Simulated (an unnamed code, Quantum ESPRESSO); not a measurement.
# HfO2 (Fm-3m): from Born charge to LO-TO splitting

Aim: work out the LO frequency and the static dielectric constant of HfO2 (Fm-3m) from one linear-response run, then check them.

Main program and level: Quantum ESPRESSO 8.0 development, patched; DFT LDA, scalar-relativistic, plane waves, PseudoDojo norm-conserving pseudopotentials.

## 1. The relaxed structure

The structure is cubic, space group Fm-3m (No. 225). Conventional cell: a = 4.962 Å, b = 4.962 Å, c = 4.962 Å, α = 90.00°, β = 90.00°, γ = 90.00°. Nearest to Hf lie 8 O at 2.15 Å. Nearest to O lie 4 Hf at 2.15 Å. Farther neighbours and most contacts between anions are not listed.

Coordinates:

```cif
data_structure
_symmetry_space_group_name_H-M 'P 1'
_symmetry_Int_Tables_number 1
_cell_length_a 3.5085
_cell_length_b 3.5085
_cell_length_c 3.5085
_cell_angle_alpha 60.000
_cell_angle_beta 60.000
_cell_angle_gamma 60.000
_cell_volume 30.54
loop_
_atom_site_label
_atom_site_type_symbol
_atom_site_fract_x
_atom_site_fract_y
_atom_site_fract_z
_atom_site_occupancy
Hf1 Hf 0.00000 0.00000 0.00000 1
O2 O 0.75000 0.75000 0.75000 1
O3 O 0.25000 0.25000 0.25000 1
```

This is the cell after its relaxation at this level of theory, not the database cell from which that began.

## 2. What the response run gave

A linear-response run on the relaxed cell, with the response to an electric field; only its zone-centre results are used. Cutoff 84 Ry, k mesh 8×8×8.

The program printed:

```text
[banners, grids, parts of the stress and lines that vanish by symmetry left out]
Program PHONON v.8.0dev
     Dynamical matrices for q-points given in input
     (   1q-points):
[...]
Exchange-correlation= PW
                           (   1   4   0   0   0   0   0)
[...]
kinetic-energy cut-off    =      84.0000  Ry
     charge density cut-off    =     336.0000  Ry
     convergence threshold     =      1.0E-18
[...]
Exchange-correlation= PW
                           (   1   4   0   0   0   0   0)
[...]
q = (   0.0000000   0.0000000   0.0000000 )
     49 Sym.Ops. (with q -> -q+G )
     G cutoff =  748.2415  (  21595 G-vectors)     FFT grid: ( 40, 40, 40)
     number of k points=    29
[...]
Mode symmetry, O_h (m-3m)  point group:
[...]
Dielectric constant
[...]
End of electric fields calculation
          Dielectric constant in cartesian axis
          (       5.228813255       0.000000000       0.000000000 )
          (       0.000000000       5.228813255       0.000000000 )
          (      -0.000000000       0.000000000       5.228813255 )
          Effective charges (d Force / dE) in cartesian axis without acoustic sum rule applied (asr)
           atom    1  Hf    Mean Z*:        5.54591
      Ex  (        5.54591       -0.00000       -0.00000 )
      Ey  (       -0.00000        5.54591        0.00000 )
      Ez  (        0.00000        0.00000        5.54591 )
           atom    2  O     Mean Z*:       -2.77303
      Ex  (       -2.77303       -0.00000       -0.00000 )
      Ey  (        0.00000       -2.77303       -0.00000 )
      Ez  (       -0.00000       -0.00000       -2.77303 )
           atom    3  O     Mean Z*:       -2.77303
      Ex  (       -2.77303        0.00000       -0.00000 )
      Ey  (        0.00000       -2.77303       -0.00000 )
      Ez  (       -0.00000       -0.00000       -2.77303 )
          Effective charges Sum: Mean:       -0.00015
[...]
Effective charges (d Force / dE) in cartesian axis with asr applied:
           atom    1  Hf    Mean Z*:        5.54596
[...]
atom    2  O     Mean Z*:       -2.77298
[...]
atom    3  O     Mean Z*:       -2.77298
[...]
Dielectric constant from finite-differences
          (       5.228910041       0.000000000      -0.000000000 )
          (       0.000000000       5.228910041       0.000000000 )
          (      -0.000000000       0.000000000       5.228910041 )
[...]
(      -0.000000000      -0.000000000      -0.000000000 )
          (       0.000000000      -0.000000000       0.000000000 )
[...]
(      -0.000000000       0.000000000      -0.000000000 )
          (       0.517366047      -0.000000000       0.000000000 )
          (      -0.000000000       0.517366047       0.000000000 )
          (       0.517366047      -0.000000000       0.000000000 )
          (      -0.000000000      -0.000000000       0.000000000 )
[...]
Representation #   1 modes #   1   2   3
[...]
End of self-consistent calculation
     Convergence has been achieved
     Representation #   2 modes #   4   5   6
[...]
End of self-consistent calculation
     Convergence has been achieved
     Representation #   3 modes #   7   8   9
[...]
End of self-consistent calculation
     Convergence has been achieved
[...]
Dielectric constant in cartesian axis
          (       5.228813255       0.000000000       0.000000000 )
          (       0.000000000       5.228813255       0.000000000 )
          (      -0.000000000       0.000000000       5.228813255 )
          Effective charges (d Force / dE) in cartesian axis without acoustic sum rule applied (asr)
           atom    1  Hf    Mean Z*:        5.54591
      Ex  (        5.54591       -0.00000       -0.00000 )
      Ey  (       -0.00000        5.54591        0.00000 )
      Ez  (        0.00000        0.00000        5.54591 )
           atom    2  O     Mean Z*:       -2.77303
      Ex  (       -2.77303       -0.00000       -0.00000 )
      Ey  (        0.00000       -2.77303       -0.00000 )
      Ez  (       -0.00000       -0.00000       -2.77303 )
           atom    3  O     Mean Z*:       -2.77303
      Ex  (       -2.77303        0.00000       -0.00000 )
      Ey  (        0.00000       -2.77303       -0.00000 )
      Ez  (       -0.00000       -0.00000       -2.77303 )
          Effective charges Sum: Mean:       -0.00015
[...]
Effective charges (d Force / dE) in cartesian axis with asr applied:
           atom    1  Hf    Mean Z*:        5.54596
[...]
atom    2  O     Mean Z*:       -2.77298
[...]
atom    3  O     Mean Z*:       -2.77298
[...]
q = (    0.000000000   0.000000000   0.000000000 )
[...]
freq (    1) =       0.036325 [THz] =       1.211688 [cm-1]
     freq (    2) =       0.036325 [THz] =       1.211688 [cm-1]
     freq (    3) =       0.036325 [THz] =       1.211688 [cm-1]
     freq (    4) =       7.759368 [THz] =     258.824668 [cm-1]
     freq (    5) =       7.759368 [THz] =     258.824668 [cm-1]
     freq (    6) =       7.759368 [THz] =     258.824668 [cm-1]
     freq (    7) =      18.335669 [THz] =     611.612092 [cm-1]
     freq (    8) =      18.335669 [THz] =     611.612092 [cm-1]
     freq (    9) =      18.335669 [THz] =     611.612092 [cm-1]
[...]
Mode symmetry, O_h (m-3m)  point group:
     freq (   1-   3) =          1.2  [cm-1]   --> T_1u G_15  G_4- I
     freq (   4-   6) =        258.8  [cm-1]   --> T_1u G_15  G_4- I
     freq (   7-   9) =        611.6  [cm-1]   --> T_2g G_25' G_5+ R

   JOB DONE.
```

```
                       quantity    value
             cell volume Ω (Å³)   30.538
                 mass of Hf (u)  178.490
                  mass of O (u)   15.999
     Born charge of Hf, raw (e)    5.546
      Born charge of O, raw (e)   -2.773
                             ε∞    5.229
ω(TO) after the sum rule (cm⁻¹)    258.8
```

## 3. The calculation

The charges must sum to zero over the cell; taking off their mean, 0.000 e, leaves Z* = 5.546 e on Hf. In the polar mode Hf moves against the two O, so the reduced mass is μ = 178.49 × 32.00 / 210.49 = 27.134 u.

A longitudinal wave builds up a field that adds to the restoring force: ω(LO)² = ω(TO)² + 4π Z*² / (μ Ω ε∞), in Hartree atomic units. With μ = 49462 electron masses and Ω = 206.08 bohr³ the second term is 7.2519e-06 Ha², or 349320 cm⁻² (1 Ha = 219474.6 cm⁻¹).

So ω(LO) = √(66983 + 349320) = 645.2 cm⁻¹, and by the Lyddane-Sachs-Teller relation ε₀ = ε∞ (ω(LO)/ω(TO))² = 32.50.

## 4. Check against the program

The analysis program adds the same non-analytic term to the full matrix, here for q along (1 0 0).

The program printed:

```text
[banners, grids, parts of the stress and lines that vanish by symmetry left out]
[banner, memory and clock lines left out]
Program DYNMAT v.8.0dev

     Reading Dynamical Matrix from file g.dyn
     ...Force constants read
     ...epsilon and Z* read
     ...Raman cross sections read

     Polarizability (A^3 units)
     multiply by 0.415006 for Clausius-Mossotti correction (not under assume_isolated = 'mt')
        10.276505    0.000000   -0.000000
         0.000000   10.276505    0.000000
         0.000000    0.000000   10.276505

     IR activities are in (D/A)^2/amu units
     Raman activities are in A^4/amu units
     multiply Raman by 0.029663 for Clausius-Mossotti correction (not under assume_isolated = 'mt')

# mode   [cm-1]    [THz]      IR          Raman   depol.fact
    1     -0.00   -0.0000    0.0000         0.0000    0.5222
    2      0.00    0.0000    0.0000         0.0000    0.4023
[...]
8    611.60   18.3354    0.0000        14.8185    0.7500
    9    645.22   19.3431   26.1524         0.0000    0.7466

[end of the log left out, with the tail of the file of modes that dynmat.x writes under the same name]
```

ε₀ comes from the program's run without a direction of q.

```
    quantity  by hand  program
ω(LO) (cm⁻¹)    645.2    645.2
          ε₀    32.50    32.50
```

## 5. What came out

```json
{"TO mode": "258.8 cm⁻¹", "LO mode": "645.2 cm⁻¹", "static dielectric constant": "32.50"}
```

What this shows: The LO mode of HfO2 (Fm-3m) lies at 645 cm⁻¹, 386 cm⁻¹ above the TO mode; the formula meets the program within 0.1 cm⁻¹, as it must for a cubic crystal with one polar mode. ω(LO)² − ω(TO)² goes with Z*²/ε∞: an error of 5 % in ε∞ would move the LO mode by 13.0 cm⁻¹, and semilocal functionals tend to overestimate ε∞. These are harmonic values at zero temperature, at the volume of this functional, for the structure held cubic; stability elsewhere in the zone is no part of this calculation.

Measured cost of this study's runs, whether or not they are used above (LDA, HfO2, 3 atoms, k-mesh 8×8×8, cutoff 84 Ry), on shared hosts:

| program | run | hardware | runs | wall time |
| --- | --- | --- | --- | --- |
| Quantum ESPRESSO's pw.x | SCF | 2 MPI ranks of Intel Xeon Platinum 8559C (Emerald Rapids) | 1 | 17 s |
| Quantum ESPRESSO's ph.x | phonons by linear response | 2 MPI ranks of Intel Xeon Platinum 8559C (Emerald Rapids) | 1 | 9.5 min |
| Quantum ESPRESSO's dynmat.x | zone-centre modes, IR and Raman | 1 thread of Intel Xeon Platinum 8559C (Emerald Rapids) | 2 | 0.59 to 0.65 s each |

Each time is that of one step. Some steps read the files of earlier runs, which need not all be listed here.

[Host names and launcher messages were left out of these logs when they were recorded.]

[Logs are printed without paths, hosts, clocks, repeated set-up lines and the standing remarks that a program may print on its own settings, such as how far it seeks lower states.]

[Hosts, paths, dates, database ids (printed as entryN), source tags and the programs' standing remarks are cut or masked in the printed files.]
